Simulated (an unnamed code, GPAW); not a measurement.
# TePtSe (model structure): what the settings do to the optical spectrum, part 2 of 2

How far do the settings move the optical read-outs of TePtSe (model structure)? The cell was made here by substitution or stacking, whether or not such a phase is known. The cell is first relaxed with the unnamed code.

GPAW 26.7.0; DFT, RPBE, plane-wave PAW (GPAW data sets), scalar-relativistic, RPA, optical limit.

So far. Step 6 (Fewer bands): The static polarisability goes from 8.61 to 8.46 Å. Step 7 (Scissors of 1 eV): The static polarisability goes from 8.61 to 6.03 Å.

### Step 8. One more variant

In this try the input is made faulty on purpose, to show what that does.

Contents of df.py:

```python
from gpaw.response.df import DielectricFunction

df = DielectricFunction('full.gpw', frequencies={'type': 'nonlinear', 'domega0': 0.03, 'omega2': 8},
                        ecut=50,
                        eta=0.05,
                        nbands=54,
                        txt='df.txt')
for direction in ['z']:
    df.get_dielectric_function(xc='RPA', direction=direction, filename=f'df_{direction}.csv')
```

On the command line:

```bash
$ OMP_NUM_THREADS=1 python df.py
```

Numbers of over 12 decimals in the logs are rounded to 6 here.

What it wrote:

```text
Using integrator: PointIntegrator
NonLinearFrequencyDescriptor(from 0.000 to 73.623 eV, 511 points)
Nonperiodic BCs:  [False False  True]
Using integrator: PointIntegrator
NonLinearFrequencyDescriptor(from 0.000 to 73.623 eV, 511 points)
Nonperiodic BCs:  [False False  True]

Calculating chi0 body with:
    Ground state adapter containing:
    Number of spins: 1
    Number of kpoints: 576
    Number of irreducible kpoints: 61
    Number of completely occupied states: 14
    Number of partially occupied states: 14

    Linear response parametrization:
    q_c: [0.0, 0.0, 0.0]
    Number of frequency points: 511
    Planewave cutoff: 50.0
    Number of bands: 54
    Number of planewaves: 201
    Broadening (eta): 0.05

Integrating chi0 body.

Symmetries of q_c:
    Direct symmetries (Uq -> q): 6
    Indirect symmetries (TUq -> q): 6
In total 12 allowed symmetries.

61 groups of equivalent kpoints. 89.409722% reduction.

Integral kind: spectral function

Calculating chi0 optical extensions with:
    Ground state adapter containing:
    Number of spins: 1
    Number of kpoints: 576
    Number of irreducible kpoints: 61
    Number of completely occupied states: 14
    Number of partially occupied states: 14

    Linear response parametrization:
    Number of frequency points: 511
    Planewave cutoff: 50.0
    Number of bands: 54
    Number of planewaves: 201
    Broadening (eta): 0.05
Integrating chi0 head and wings.

Symmetries of q_c:
    Direct symmetries (Uq -> q): 6
    Indirect symmetries (TUq -> q): 6
In total 12 allowed symmetries.

61 groups of equivalent kpoints. 89.409722% reduction.

Integral kind: spectral function wings
```

The run finished. A setting was moved off its sound value on purpose, so it serves as a test and not as the result.

The fault put into the input: no Coulomb truncation for a sheet.

The cure is to go back to the base run's input.

### Step 9. Broadening, 0.3 eV

Only the lines' width or shape changes, not the transitions.

Contents of df.py:

```python
from gpaw.response.df import DielectricFunction

df = DielectricFunction('full.gpw', frequencies={'type': 'nonlinear', 'domega0': 0.03, 'omega2': 8},
                        ecut=50,
                        eta=0.3,
                        nbands=54,
                        truncation='2D',
                        txt='df.txt')
for direction in ['x']:
    df.get_polarizability(xc='RPA', direction=direction, filename=f'df_{direction}.csv')
```

On the command line:

```bash
$ OMP_NUM_THREADS=1 python df.py
```

What it wrote:

```text
Using integrator: PointIntegrator
NonLinearFrequencyDescriptor(from 0.000 to 73.623 eV, 511 points)
Nonperiodic BCs:  [False False  True]
Using integrator: PointIntegrator
NonLinearFrequencyDescriptor(from 0.000 to 73.623 eV, 511 points)
Nonperiodic BCs:  [False False  True]

Calculating chi0 body with:
    Ground state adapter containing:
    Number of spins: 1
    Number of kpoints: 576
    Number of irreducible kpoints: 61
    Number of completely occupied states: 14
    Number of partially occupied states: 14

    Linear response parametrization:
    q_c: [0.0, 0.0, 0.0]
[...]
Calculating chi0 optical extensions with:
    Ground state adapter containing:
    Number of spins: 1
    Number of kpoints: 576
    Number of irreducible kpoints: 61
    Number of completely occupied states: 14
    Number of partially occupied states: 14

    Linear response parametrization:
    Number of frequency points: 511
    Planewave cutoff: 50.0
    Number of bands: 54
    Number of planewaves: 201
    Broadening (eta): 0.3
Integrating chi0 head and wings.

Symmetries of q_c:
    Direct symmetries (Uq -> q): 6
    Indirect symmetries (TUq -> q): 6
In total 12 allowed symmetries.

61 groups of equivalent kpoints. 89.409722% reduction.

Integral kind: spectral function wings
```

This step gave:

- static polarisability along x: 8.402 Å
- strongest absorbance peak: 5.780 eV
- peak absorbance: 13.69 %

The absorbance of the free sheet has structure finer than the step of the table below, so its rows give means over 0.5 eV, whole bins alone (the curve runs from 0 to 17.3 eV). Peaks (eV: height): base run 1.70: 12.7, 2.62: 12.5, 3.43: 11.3, 5.71: 19.2, 6.44: 14.6, 10.95: 9.39; broadening, 0.3 eV 2.70: 9.51, 5.77: 13.7, 10.95: 7.56.

The runs together. The absorbance of the free sheet by photon energy; means over each step:

```tsv
photon energy (eV)	base run (%)	broadening, 0.3 eV (%)
0.5	0.0612	0.315
1.0	1.95	2.40
1.5	10.4	7.23
2.0	9.66	8.69
2.5	10.1	9.12
3.0	9.55	9.15
3.5	8.73	8.39
4.0	6.22	7.02
4.5	6.01	6.84
5.0	7.14	8.46
5.5	14.9	12.4
6.0	14.8	13.1
6.5	11.7	10.7
7.0	5.69	7.31
7.5	5.14	5.83
8.0	4.11	5.07
8.5	4.51	5.17
9.0	5.81	5.79
9.5	5.82	5.99
10.0	6.30	6.41
10.5	7.24	7.10
11.0	8.11	7.47
11.5	7.22	6.96
12.0	6.05	6.31
12.5	6.20	6.05
13.0	5.26	5.48
13.5	4.96	5.18
14.0	5.15	5.05
14.5	4.38	4.71
15.0	4.77	4.73
15.5	4.80	4.65
16.0	4.18	4.22
16.5	3.47	3.76
17.0	3.41	3.51
```

The static polarisability goes from 8.61 to 8.40 Å.

### Step 10. Local-field cutoff, 100 eV

The size of the dielectric matrix is changed.

Contents of df.py:

```python
from gpaw.response.df import DielectricFunction

df = DielectricFunction('full.gpw', frequencies={'type': 'nonlinear', 'domega0': 0.03, 'omega2': 8},
                        ecut=100,
                        eta=0.05,
                        nbands=54,
                        truncation='2D',
                        txt='df.txt')
for direction in ['z']:
    df.get_polarizability(xc='RPA', direction=direction, filename=f'df_{direction}.csv')
```

On the command line:

```bash
$ OMP_NUM_THREADS=1 python df.py
```

What it wrote:

```text
Using integrator: PointIntegrator
NonLinearFrequencyDescriptor(from 0.000 to 73.623 eV, 511 points)
Nonperiodic BCs:  [False False  True]
Using integrator: PointIntegrator
NonLinearFrequencyDescriptor(from 0.000 to 73.623 eV, 511 points)
Nonperiodic BCs:  [False False  True]

Calculating chi0 body with:
    Ground state adapter containing:
    Number of spins: 1
    Number of kpoints: 576
    Number of irreducible kpoints: 61
    Number of completely occupied states: 14
    Number of partially occupied states: 14

    Linear response parametrization:
    q_c: [0.0, 0.0, 0.0]
[...]
Calculating chi0 optical extensions with:
    Ground state adapter containing:
    Number of spins: 1
    Number of kpoints: 576
    Number of irreducible kpoints: 61
    Number of completely occupied states: 14
    Number of partially occupied states: 14

    Linear response parametrization:
    Number of frequency points: 511
    Planewave cutoff: 100.0
    Number of bands: 54
    Number of planewaves: 577
    Broadening (eta): 0.05
Integrating chi0 head and wings.

Symmetries of q_c:
    Direct symmetries (Uq -> q): 6
    Indirect symmetries (TUq -> q): 6
In total 12 allowed symmetries.

61 groups of equivalent kpoints. 89.409722% reduction.

Integral kind: spectral function wings
```

The Im polarisability per area has structure finer than the step of the table below, so its rows give means over 0.5 eV, whole bins alone (the curve runs from 0 to 17.3 eV). Peaks (eV: height): base run 11.87: 0.355, 12.92: 0.294, 16.75: 0.497; local-field cutoff, 100 eV 11.87: 0.354, 12.92: 0.291, 16.75: 0.499.

The runs together. Im polarisability per area against photon energy; means over each step:

```tsv
photon energy (eV)	base run (Å)	local-field cutoff, 100 eV (Å)
0.5	3.4e-4	3.3e-4
1.0	0.00137	0.00129
1.5	0.00816	0.00776
2.0	0.0329	0.0316
2.5	0.0420	0.0418
3.0	0.0253	0.0254
3.5	0.0508	0.0508
4.0	0.0457	0.0455
4.5	0.0600	0.0595
5.0	0.0818	0.0818
5.5	0.105	0.105
6.0	0.111	0.112
6.5	0.117	0.116
7.0	0.116	0.115
7.5	0.132	0.130
8.0	0.144	0.142
8.5	0.133	0.131
9.0	0.146	0.145
9.5	0.175	0.176
10.0	0.185	0.186
10.5	0.183	0.184
11.0	0.180	0.181
11.5	0.252	0.251
12.0	0.290	0.289
12.5	0.258	0.257
13.0	0.273	0.271
13.5	0.238	0.236
14.0	0.228	0.227
14.5	0.260	0.263
15.0	0.278	0.279
15.5	0.339	0.340
16.0	0.432	0.432
16.5	0.466	0.466
17.0	0.448	0.450
```

### Step 11. Result

Missteps, static runs and runs along another axis are left out of this table.

Results by setting:

```tsv
no.	run	static polarisability along x (Å)
1	dielectric function, RPA	8.608
2	fewer bands	8.464
3	scissors of 1 eV	6.031
4	broadening, 0.3 eV	8.402
```

### Step 12. What came out

```yaml
static_polarisability_along_x: 8.61 Å
```

What this shows: The static polarisability, missteps apart, moves most in “scissors of 1 eV” (-30 %), “broadening, 0.3 eV” (-2 %) and “fewer bands” (-2 %). On the mesh the gap is 1.06 eV and the least direct gap 1.16 eV, so on this mesh the band edges lie at different points. Across the runs of step 11 the static polarisability along x runs from 6.03 Å (scissors of 1 eV) to 8.61 Å (dielectric function, RPA). Excitons and phonon-assisted transitions are missing; RPBE gaps are as a rule too small, which pulls the onset down and the polarisability up. Spin-orbit coupling is left out although heavy atoms are present. The curves end at 17 eV, about where the summed bands run out. GPAW gives the polarisability directly, with the Coulomb interaction cut off across the sheet. In this version of GPAW the matrix elements of the optical limit are incomplete, which can lower ε − 1 by up to a tenth where first-row anions or d states rule, and shift it by more in d metals. In the base run the sum runs over mesh points 0.08 Å⁻¹ apart with no interpolation, so peaks are partly noise of the mesh; over so small a direct gap single mesh points weigh heavily, so ε∞, n and their changes from run to run can be far off.

[Machine, clock and banner lines and Python warnings are left out of the logs.]

[Logs are printed without paths, hosts, clocks, repeated set-up lines and the standing remarks that a program may print on its own settings, such as how far it seeks lower states.]

[Hosts, paths, dates, database ids (printed as entryN), source tags and the programs' standing remarks are cut or masked in the printed files.]
